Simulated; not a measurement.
# The hydrogen interstitial H_i (8-fold void) in SiO2 (P3_221) at charge 0

Aim: the structure, spin and electronic states of H_i (8-fold void) in SiO2 (P3_221) with charge 0. The model is a cell of 72 host atoms with 1 H put in.

Program: an electronic-structure code. Level of theory: plane-wave PAW DFT, PBEsol, HSE06 and PBE0; relaxation and single points of a defect supercell. Results are calculated unless marked as measured.

### 1. The structure

The cell holds 73 atoms: 24 Si, 48 O and 1 H. Its edges and angles: a = 9.896 Å, b = 9.896 Å, c = 10.882 Å, α = 90.0°, β = 90.0°, γ = 120.0°. It derives from SiO2 (space group P3_221). Nearest the centre at fractional (1.000, 0.174, 0.417): H73 at 0.00 Å, O53 at 2.28 Å, O4 at 2.28 Å, O59 at 2.28 Å, O7 at 2.28 Å, O15 at 2.39 Å, O45 at 2.39 Å, Si11 at 2.48 Å.

Coordinates:

```xyz
73
Lattice="9.8965 0.0000 0.0000 -4.9482 8.5706 0.0000 0.0000 0.0000 10.8825" Properties=species:S:1:pos:R:3 pbc="T T T"
Si   -1.1635    2.0152    1.8137
Si    1.3106    2.2701    0.0000
Si    2.3270    0.0000    3.6275
O    -1.0939    3.1405    2.9817
O     0.7926    3.6624    4.7954
O     0.3013    1.7677    1.1679
O     1.3802    1.1448    4.2733
O     2.7754    2.5176    0.6458
O     3.2668    0.6229    2.4595
Si   -1.1635    2.0152    7.2550
Si    1.3106    2.2701    5.4412
Si    2.3270    0.0000    9.0687
O    -1.0939    3.1405    8.4229
O     0.7926    3.6624   10.2367
O     0.3013    1.7677    6.6092
O     1.3802    1.1448    9.7145
O     2.7754    2.5176    6.0870
O     3.2668    0.6229    7.9008
Si   -3.6376    6.3005    1.8137
Si   -1.1635    6.5554    0.0000
Si   -0.1471    4.2853    3.6275
O    -3.5680    7.4258    2.9817
O    -1.6815    7.9477    4.7954
O    -2.1728    6.0530    1.1679
O    -1.0939    5.4301    4.2733
O     0.3013    6.8029    0.6458
O     0.7926    4.9082    2.4595
Si   -3.6376    6.3005    7.2550
Si   -1.1635    6.5554    5.4412
Si   -0.1471    4.2853    9.0687
O    -3.5680    7.4258    8.4229
O    -1.6815    7.9477   10.2367
O    -2.1728    6.0530    6.6092
O    -1.0939    5.4301    9.7145
O     0.3013    6.8029    6.0870
O     0.7926    4.9082    7.9008
Si    3.7848    2.0152    1.8137
Si    6.2589    2.2701    0.0000
Si    7.2752    0.0000    3.6275
O     3.8543    3.1405    2.9817
O     5.7409    3.6624    4.7954
O     5.2495    1.7677    1.1679
O     6.3284    1.1448    4.2733
O     7.7236    2.5176    0.6458
O     8.2150    0.6229    2.4595
Si    3.7848    2.0152    7.2550
Si    6.2589    2.2701    5.4412
Si    7.2752    0.0000    9.0687
O     3.8543    3.1405    8.4229
O     5.7409    3.6624   10.2367
O     5.2495    1.7677    6.6092
O     6.3284    1.1448    9.7145
O     7.7236    2.5176    6.0870
O     8.2150    0.6229    7.9008
Si    1.3106    6.3005    1.8137
Si    3.7848    6.5554    0.0000
Si    4.8011    4.2853    3.6275
O     1.3802    7.4258    2.9817
O     3.2668    7.9477    4.7954
O     2.7754    6.0530    1.1679
O     3.8543    5.4301    4.2733
O     5.2495    6.8029    0.6458
O     5.7409    4.9082    2.4595
Si    1.3106    6.3005    7.2550
Si    3.7848    6.5554    5.4412
Si    4.8011    4.2853    9.0687
O     1.3802    7.4258    8.4229
O     3.2668    7.9477   10.2367
O     2.7754    6.0530    6.6092
O     3.8543    5.4301    9.7145
O     5.2495    6.8029    6.0870
O     5.7409    4.9082    7.9008
H     9.0367    1.4892    4.5344
```

The host's dielectric constants go in as inputs: (2.49, 2.49, 2.52) for the electrons alone, (4.63, 4.63, 4.85) with the ions, from a response run on this crystal (DFPT, PBEsol) at that run's own cell.

The cell's shortest repeat is 9.9 Å.

The run is spin-polarised, with the moment locked to 1 μB.

### 2. Relaxation, PBEsol

Random displacements of about 0.05 Å break the site symmetry at the start, so that the relaxation can reach a distorted minimum if there is one. Forces are taken at one point at (¼, ¼, ¼). The electron count is odd, so at least one spin is unpaired; this run locks the moment at 1 μB.

File q0_M1.relax/input.yaml:

```yaml
crystal:
  lattice:
    - [4.94823701, 0.0, 0.0]
    - [-2.4741185, 4.28529895, 0.0]
    - [0.0, 0.0, 5.44124108]
  atoms:
    - { symbol: Si, position: [0.0, 0.470263, 0.333333] }
    - { symbol: Si, position: [0.529737, 0.529737, 0.0] }
    - { symbol: Si, position: [0.470263, 0.0, 0.666667] }
    - { symbol: O, position: [0.145358, 0.732865, 0.547981] }
    - { symbol: O, position: [0.587508, 0.854642, 0.881314] }
    - { symbol: O, position: [0.267135, 0.412492, 0.214648] }
    - { symbol: O, position: [0.412492, 0.267135, 0.785352] }
    - { symbol: O, position: [0.854642, 0.587508, 0.118686] }
    - { symbol: O, position: [0.732865, 0.145358, 0.452019] }
  supercell: [2, 2, 2]
  defects:
    - { interstitial: { symbol: H, position: [1.0, 0.173757, 0.416667] } }
basis:
  ecutwfc: 420
  xc_grid: 2
hamiltonian:
  xc: pbesol
  pseudopotentials: { kind: paw, paw: { folder: soft_1 }, xc_functional: pbe }
kpoints:
  mp_grid: { grid: [1, 1, 1], shift: [0.25, 0.25, 0.25] }
magnetization:
  spin_polarized: true
  initial_magnetization: 1
  spin_locking: { lock_magnetization: hard }
scf:
  occupations: { method: fixed }
  max_iter: 60
output:
  forces: true
  charged_corrections:
    epsilon: [2.49, 2.49, 2.52]
    static_epsilon: [4.63, 4.63, 4.85]
    defect_position: [1.0, 0.17373, 0.416667]
relax:
  f_tol: 0.02
  max_steps: 60
  random_displacement: { amplitude: 0.05, seed: 1087 }
checkpoint:
  write: "../q0_M1.relax.run"
  compress: false
  write_wavefunctions: true
  write_every: 100000
```

Command:

```sh
$ dft run input.yaml --threads 8 --pin off --max-ram 18841MiB --backend cpu --events-out ev --progress --plain --runs-dir out
```

Numbers of over 12 decimals in the logs are rounded to 6 here.

What it wrote:

```text
[... repeated set-up lines and file paths are left out, and long positions are rounded to six places ...]
Engine: dft, aarch64-unknown-linux-gnu
Pseudopotentials: kind: paw
Pseudopotential: Si, paw, valence charge 4, recommended cutoff 420 eV (normal), soft_1/Si.paw
Pseudopotential: O, paw, valence charge 6, recommended cutoff 420 eV (normal), soft_1/O.paw
Pseudopotential: H, paw, valence charge 1, recommended cutoff 420 eV (normal), soft_1/H.paw
Functional definition: PBEsol
  exchange = pbesol_x
  correlation = pbesol_c
Crystal: 73 atoms, lattice volume = 923.038 Å³
Basis set: ecut = 420 eV, 18049 PW (Γ), exchange–correlation on 144×144×150 points (8 copies of the dense FFT grid, shifted against one another)
Bands: 266, of which v1, the nominal top of the filled ones, is band 193 counted from 1 (192 counted from 0)
Symmetry: 1 space group operations
k-points: 1
Non-local potential: Si, projectors of the file, l = 0: 2, l = 1: 2, l = 2: 1
Non-local potential: O, projectors of the file, l = 0: 2, l = 1: 2, l = 2: 1
Non-local potential: H, projectors of the file, l = 0: 2, l = 1: 1
PAW form: soft (Blöchl's): semilocal exchange-correlation on the pseudo side does not see the compensation charge
PAW frozen core: Si, regenerated for the run's functional, and the local potential with it (the file was generated under x = pbe(κ = 0.804, μ = 0.219515), c = pbe(β = 0.066725))
PAW frozen core: O, regenerated for the run's functional, and the local potential with it (the file was generated under x = pbe(κ = 0.804, μ = 0.219515), c = pbe(β = 0.066725))
PAW one-centre angular grid: Si, 110 points (default); XC on 64 Gauss nodes
PAW one-centre angular grid: O, 110 points (default); XC on 64 Gauss nodes
PAW one-centre angular grid: H, 110 points (default); XC on 64 Gauss nodes
Starting moments: Σ|m| = 1 μB on 73 of 73 sites
Initial wavefunctions: pseudopotential atomic-orbital guess
Functional: x = pbesol(κ = 0.804, μ = 0.123457), c = pbesol(β = 0.046)
SCF iter   1: F=—  HF=-41963.466294 eV  |F-HF|=—  |Δ(HF+E_count)|=         —  Δρ=6.21e-2 (↑6.13e-2 ↓6.21e-2)  dr2=1.26e2  dr2_m=4.08e-1  M=1.000 μB ∫|m|=1.044 μB  β_m=0.30  ethr=3.10e-3  ⟨swp⟩=5.0  Hψ=1740  notcnv=0  defer=138
preconditioner: auto → Resta (q_TF=auto, 2.358 Å⁻¹)  ε∞=2.8  [insulator: Δε(μ)=3.777 eV  Ē_g=17.871 eV  n_scr=212 (ndim 8)  ℏωp=24.0 eV  f_vac=0.006  ε∞_Penn≈2.8]
spin=Collinear: Resta preconditioning applied to the charge; magnetization (m = ρ↑ − ρ↓) channel mixes plain (no charge-response kernel on spin).
SCF iter   2: F=—  HF=-41934.946326 eV  |F-HF|=—  |Δ(HF+E_count)|=    2.85e1  Δρ=2.89e-2 (↑2.87e-2 ↓2.89e-2)  dr2=2.76e1  dr2_m=2.20e-1  M=1.000 μB ∫|m|=1.039 μB  β_m=0.42  ethr=3.10e-3  ⟨swp⟩=3.0  Hψ=951  notcnv=0  defer=142
SCF iter   3: F=—  HF=-41929.021959 eV  |F-HF|=—  |Δ(HF+E_count)|=    5.92e0  Δρ=1.26e-2 (↑1.26e-2 ↓1.24e-2)  dr2=2.71e0  dr2_m=4.90e-2  M=1.000 μB ∫|m|=1.068 μB  β_m=0.67  ethr=3.10e-3  ⟨swp⟩=2.0  Hψ=820  notcnv=0  defer=143
SCF iter   4: F=—  HF=-41929.006220 eV  |F-HF|=—  |Δ(HF+E_count)|=   1.57e-2  Δρ=1.14e-3 (↑1.14e-3 ↓1.11e-3)  dr2=4.97e-2  dr2_m=2.11e-4  M=1.000 μB ∫|m|=1.047 μB  β_m=0.78  ethr=7.05e-4  ⟨swp⟩=4.0  Hψ=865  notcnv=0  defer=142
SCF iter   5: F=—  HF=-41929.048664 eV  |F-HF|=—  |Δ(HF+E_count)|=   4.24e-2  Δρ=6.54e-4 (↑6.48e-4 ↓6.54e-4)  dr2=1.23e-2  dr2_m=1.85e-5  M=1.000 μB ∫|m|=1.042 μB  β_m=0.78  ethr=1.29e-5  ⟨swp⟩=3.0  Hψ=833  notcnv=0  defer=143
SCF iter   6: F=—  HF=-41929.055361 eV  |F-HF|=—  |Δ(HF+E_count)|=   6.70e-3  Δρ=3.30e-4 (↑3.29e-4 ↓3.30e-4)  dr2=2.95e-3  dr2_m=3.86e-6  M=1.000 μB ∫|m|=1.041 μB  β_m=0.74  ethr=3.19e-6  ⟨swp⟩=3.0  Hψ=790  notcnv=0  defer=143
SCF iter   7: F=—  HF=-41929.055684 eV  |F-HF|=—  |Δ(HF+E_count)|=   3.23e-4  Δρ=1.10e-4 (↑1.10e-4 ↓1.09e-4)  dr2=3.47e-4  dr2_m=5.99e-7  M=1.000 μB ∫|m|=1.041 μB  β_m=0.83  ethr=7.67e-7  ⟨swp⟩=2.0  Hψ=788  notcnv=0  defer=143
SCF iter   8: F=—  HF=-41929.056036 eV  |F-HF|=—  |Δ(HF+E_count)|=   3.52e-4  Δρ=4.11e-5 (↑4.11e-5 ↓4.07e-5)  dr2=4.54e-5  dr2_m=7.23e-8  M=1.000 μB ∫|m|=1.041 μB  β_m=0.70  ethr=9.03e-8  ⟨swp⟩=2.0  Hψ=787  notcnv=0  defer=143
SCF iter   9: F=-41929.056061 eV  HF=-41929.056058 eV  |F-HF|=2.97e-6  |Δ(HF+E_count)|=   2.19e-5  Δρ=5.23e-6 (↑5.23e-6 ↓4.84e-6)  dr2=9.36e-7  dr2_m=1.47e-8  M=1.000 μB ∫|m|=1.041 μB  ethr=2.60e-9  ⟨swp⟩=4.0  Hψ=1599  notcnv=0
SCF 1 converged in 9 iterations: F = -41929.056061 eV  dr2 = 9.36e-7
  greatest PAW one-centre occupation: 0.864 electrons in one spin orbital (limit 2), on the O atom at site 70 (counted from 0), in its partial waves of l = 0
relax step   1: F+E_penalty+E_count = -41929.05606122 eV  Δ(F+E_penalty+E_count) = +0.000e0 eV  max|allowed force component| = 4.126e0 eV/Å  Δτ_max = 0.0000 Å  (9 SCF iters, dr2 threshold 1.00e-5 eV, accepted)
[... the SCF cycles and remarks between the steps are left out from here to the last step ...]
relax step   2: F+E_penalty+E_count = -41930.84276931 eV  Δ(F+E_penalty+E_count) = -1.787e0 eV  max|allowed force component| = 2.416e0 eV/Å  Δτ_max = 0.0577 Å  (6 SCF iters, dr2 threshold 1.00e-4 eV, accepted)
relax step   3: F+E_penalty+E_count = -41931.91403216 eV  Δ(F+E_penalty+E_count) = -1.071e0 eV  max|allowed force component| = 7.606e-1 eV/Å  Δτ_max = 0.2000 Å  (6 SCF iters, dr2 threshold 1.00e-4 eV, accepted)
relax step   4: F+E_penalty+E_count = -41932.03764573 eV  Δ(F+E_penalty+E_count) = -1.236e-1 eV  max|allowed force component| = 2.084e-1 eV/Å  Δτ_max = 0.1946 Å  (6 SCF iters, dr2 threshold 5.73e-5 eV, accepted)
relax step   5: F+E_penalty+E_count = -41932.06208623 eV  Δ(F+E_penalty+E_count) = -2.444e-2 eV  max|allowed force component| = 1.686e-1 eV/Å  Δτ_max = 0.0698 Å  (8 SCF iters, dr2 threshold 3.26e-6 eV, accepted)
relax step   6: F+E_penalty+E_count = -41932.06683420 eV  Δ(F+E_penalty+E_count) = -4.748e-3 eV  max|allowed force component| = 3.543e-2 eV/Å  Δτ_max = 0.0576 Å  (7 SCF iters, dr2 threshold 2.13e-6 eV, accepted)
relax step   7: F+E_penalty+E_count = -41932.06860436 eV  Δ(F+E_penalty+E_count) = -1.770e-3 eV  max|allowed force component| = 1.787e-2 eV/Å  Δτ_max = 0.0566 Å  (8 SCF iters, accepted)
SCF iter   1: F=—  HF=-41932.064657 eV  |F-HF|=—  |Δ(HF+E_count)|=         —  Δρ=3.74e-4 (↑3.74e-4 ↓2.97e-4)  dr2=4.42e-4  dr2_m=8.12e-4  M=1.000 μB ∫|m|=1.043 μB  β_m=0.30  ethr=2.82e-6  ⟨swp⟩=5.0  Hψ=1056  notcnv=0  defer=143
SCF iter   2: F=—  HF=-41932.066060 eV  |F-HF|=—  |Δ(HF+E_count)|=   1.40e-3  Δρ=2.77e-4 (↑2.77e-4 ↓2.11e-4)  dr2=2.37e-4  dr2_m=4.30e-4  M=1.000 μB ∫|m|=1.043 μB  β_m=0.65  ethr=1.15e-7  ⟨swp⟩=2.5  Hψ=783  notcnv=0  defer=138
SCF iter   3: F=—  HF=-41932.069783 eV  |F-HF|=—  |Δ(HF+E_count)|=   3.72e-3  Δρ=3.27e-5 (↑3.27e-5 ↓3.26e-5)  dr2=2.24e-5  dr2_m=1.39e-6  M=1.000 μB ∫|m|=1.043 μB  β_m=0.61  ethr=6.17e-8  ⟨swp⟩=3.5  Hψ=1123  notcnv=0  defer=139
SCF iter   4: F=—  HF=-41932.068782 eV  |F-HF|=—  |Δ(HF+E_count)|=   1.00e-3  Δρ=1.36e-5 (↑1.19e-5 ↓1.36e-5)  dr2=2.85e-6  dr2_m=5.40e-7  M=1.000 μB ∫|m|=1.043 μB  β_m=0.76  ethr=5.82e-9  ⟨swp⟩=2.0  Hψ=712  notcnv=0  defer=137
SCF iter   5: F=—  HF=-41932.068784 eV  |F-HF|=—  |Δ(HF+E_count)|=   2.42e-6  Δρ=3.73e-6 (↑3.50e-6 ↓3.73e-6)  dr2=3.21e-7  dr2_m=4.74e-8  M=1.000 μB ∫|m|=1.043 μB  β_m=0.77  ethr=7.40e-10  ⟨swp⟩=2.5  Hψ=711  notcnv=0  defer=137
iter 6 did not close the SCF: its close was put off for a magnetic moment that had not settled (scf_convergence_deferred on its scf_iter line)
SCF iter   6: F=-41932.068784 eV  HF=-41932.068784 eV  |F-HF|=9.46e-11  |Δ(HF+E_count)|=   1.69e-7  Δρ=2.05e-6 (↑2.05e-6 ↓1.61e-6)  dr2=7.42e-8  dr2_m=5.55e-9  M=1.000 μB ∫|m|=1.043 μB  β_m=0.89  ethr=2.60e-11  ⟨swp⟩=5.0  Hψ=1689  notcnv=0
SCF iter   7: F=-41932.068784 eV  HF=-41932.068784 eV  |F-HF|=1.92e-8  |Δ(HF+E_count)|=   3.91e-8  Δρ=1.13e-6 (↑1.03e-6 ↓1.13e-6)  dr2=3.02e-8  dr2_m=5.20e-10  M=1.000 μB ∫|m|=1.043 μB  ethr=1.93e-11  ⟨swp⟩=2.0  Hψ=1612  notcnv=0
SCF 8 converged in 7 iterations: F = -41932.068784 eV  dr2 = 3.02e-8
relax step   8: F+E_penalty+E_count = -41932.06878414 eV  Δ(F+E_penalty+E_count) = -1.798e-4 eV  max|allowed force component| = 9.848e-3 eV/Å  Δτ_max = 0.0211 Å  (7 SCF iters, accepted)
NSCF: frozen V_eff on 1 k-points
the band table was solved once a step of the walk had ended and its energy, with any forces and stress, was formed, with the checks that follow a solve (2892 applications of the Hamiltonian). They found nothing against the state; [...]
SCF converged after 7 iterations
Stability checked in part: among states of this total moment the steps that led to this state did not find it unstable. No probe was made; neither looks for a lower state of another moment (fixed_total_moment; see scf.lower_state_search)
Magnetization: 1.0000 μB (193.0000 up, 192.0000 down)
Absolute magnetization: 1.0426 μB (∫|ρ↑−ρ↓|, with the PAW one-centre terms)
Spin contamination: 0.0015 ħ² per cell (⟨S²⟩ above its minimum at these occupations)
Per-site moments (μB) at R_I (Å): [(-7.639978133808264e-5, 0.668229), (-8.955132712523867e-6, 0.668005), (0.000645636, 0.667173), [... 70 left out ...]
Free energy (F): -41932.068784 eV
Harris-Foulkes:  -41932.068784 eV  (|F-HF|=1.92e-8)
Internal energy: -41932.068784 eV  (E = F + TS)
E sigma→0 (E₀):  -41932.068784 eV
Fermi energy:    3.929039 (↑ 3.929039, ↓ 2.222815) eV
--- Per-component energies (eV) ---
  E_band       = -1723.867212
  E_kinetic    = 9305.759843
  E_local      = -23449.193656  (includes V_loc(G=0)·N_el)
  E_nonlocal   = 3060.847245
  E_hartree    = 8544.945055
  E_xc         = -4767.965297
  E_vxc        = -5544.098539  (∫ρ·V_xc dr)
  E_paw        = -19535.881685  (= ΣΔE_a)
  E_vpaw       = -2187.114175  (= ΣTr[D̂ρ^β])
  E_aug_tail   = 0.039343  (compensation charges beyond the density's cutoff)
  E_ewald      = -15093.070909
  E_core_change = 2.451277  (= ΣΔE_core)
  E_smearing   = -0.000000  (= −TS)
  E_closure    = 0.000000  (closes the sum)
  Σ components = -41932.068784   (vs F -41932.068784, Δ=0.00e0)
--- Forces (eV/Å), atoms counted from 1 ---
  atom   1  Si     0.00315281     0.00520257    -0.00489197
  atom   2  Si     0.00317884    -0.00137055    -0.00046756
  [... 1 atom left out ...]
  atom   4  O     -0.00221847    -0.00409677    -0.00027918
  atom   5  O      0.00229591    -0.00570266     0.00434548
  [... 1 atom left out ...]
  atom   7  O     -0.00129609    -0.00190391    -0.00408718
  [... 3 atoms left out ...]
  atom  11  Si     0.00470246     0.00600411    -0.00345520
  [... 3 atoms left out ...]
  atom  15  O     -0.00037543    -0.00213385     0.00001657
  [... 23 atoms left out ...]
  atom  39  Si    -0.00518212     0.00128795     0.00984750
  [... 5 atoms left out ...]
  atom  45  O     -0.00045991    -0.00319503    -0.00310872
  [... 7 atoms left out ...]
  atom  53  O      0.00628260     0.00262692     0.00145465
  [... 5 atoms left out ...]
  atom  59  O     -0.00094474     0.00096290     0.00057243
  [... 13 atoms left out ...]
  atom  73  H      0.00092990    -0.00133496     0.00132758
  max |Σ_I F_I| component: 8.79e-5 eV/Å
--- Band table (eV) ---
  k-point 0 ↑: bands = ["-16.8252", "-16.6729", "-16.6642", "-16.6181", [... 258 left out ...] "14.0169", "14.0847", "14.1128", "14.1509"]
  k-point 0 ↓: bands = ["-16.8196", "-16.6656", "-16.6617", "-16.6121", [... 258 left out ...] "14.0417", "14.1104", "14.1340", "14.1571"]
--- Relaxed structure (8 steps of the walk, 8 accepted, 0 SCFs on fresh bases) ---
  F+E_penalty+E_count = -41932.06878414 eV   max|allowed force component| = 9.848e-3 eV/Å
  atoms:
    - { symbol: Si, position: [-0.000309, 0.235142, 0.164603] }
    - { symbol: Si, position: [0.265731, 0.264358, 0.001606] }
    [... 1 atom left out ...]
    - { symbol: O, position: [0.072641, 0.371622, 0.268097] }
    - { symbol: O, position: [0.291294, 0.426143, 0.438181] }
    [... 1 atom left out ...]
    - { symbol: O, position: [0.212186, 0.133274, 0.394841] }
    [... 3 atoms left out ...]
    - { symbol: Si, position: [0.264491, 0.265970, 0.500491] }
    [... 3 atoms left out ...]
    - { symbol: O, position: [0.135786, 0.209070, 0.610293] }
    [... 23 atoms left out ...]
    - { symbol: Si, position: [0.735886, 0.001560, 0.333994] }
    [... 5 atoms left out ...]
    - { symbol: O, position: [0.864462, 0.073258, 0.224113] }
    [... 7 atoms left out ...]
    - { symbol: O, position: [0.927558, 0.299285, 0.566573] }
    [... 5 atoms left out ...]
    - { symbol: O, position: [0.788318, 0.921409, 0.439740] }
    [... 13 atoms left out ...]
    - { symbol: H, position: [0.000209, 0.173920, 0.417175] }
```

Run time: 1.7 min. Hardware: 8 threads of Arm Neoverse V2, shared host; peak memory 2.7 GiB.

The steps of the relaxation:

| step | energy less that of the first step (eV) | largest force component (eV/Å) |
| --- | --- | --- |
| 1 | 0.0000 | 4.1257 |
| 2 | -1.7867 | 2.4163 |
| 3 | -2.8580 | 0.7606 |
| 4 | -2.9816 | 0.2084 |
| 5 | -3.0060 | 0.1686 |
| 6 | -3.0108 | 0.0354 |
| 7 | -3.0125 | 0.0179 |
| 8 | -3.0127 | 0.0098 |

The atoms that moved most (Å, from the sites as typed, ahead of the random displacement, the mean shift of all atoms taken out):

| atom | dx | dy | dz | length |
| --- | --- | --- | --- | --- |
| O53 | -0.027 | 0.047 | 0.073 | 0.091 |
| O4 | -0.028 | 0.044 | -0.070 | 0.088 |
| O13 | 0.012 | -0.027 | 0.056 | 0.063 |
| O7 | 0.059 | -0.003 | 0.017 | 0.061 |
| O44 | 0.016 | -0.023 | -0.053 | 0.060 |
| O59 | -0.026 | -0.051 | -0.016 | 0.059 |
| O17 | -0.020 | 0.048 | 0.010 | 0.053 |
| O58 | -0.029 | 0.038 | -0.007 | 0.048 |

The largest force component ends at 0.0098 eV/Å, within the tolerance of 0.02 eV/Å. The energy fell by 3.01 eV, counted from the randomly displaced start.

Neighbours of H73 at the end:

| atom | distance (Å) |
| --- | --- |
| O59 | 2.337 |
| O7 | 2.338 |
| O4 | 2.360 |
| O53 | 2.365 |
| O15 | 2.423 |
| O45 | 2.423 |
| Si39 | 2.472 |
| Si11 | 2.472 |

(Continued in part 2 of 3.)

[Logs are printed without paths, hosts, clocks, repeated set-up lines and the standing remarks that a program may print on its own settings, such as how far it seeks lower states.]

[Hosts, paths, dates, database ids (printed as entryN), source tags and the programs' standing remarks are cut or masked in the printed files.]

[A defect's name tells the site on which it was built; relaxed atoms can leave that site.]

[For some hosts the program warned that the k-mesh of the response run may be too coarse for force constants and the static dielectric constant; such warnings are not shown here.]
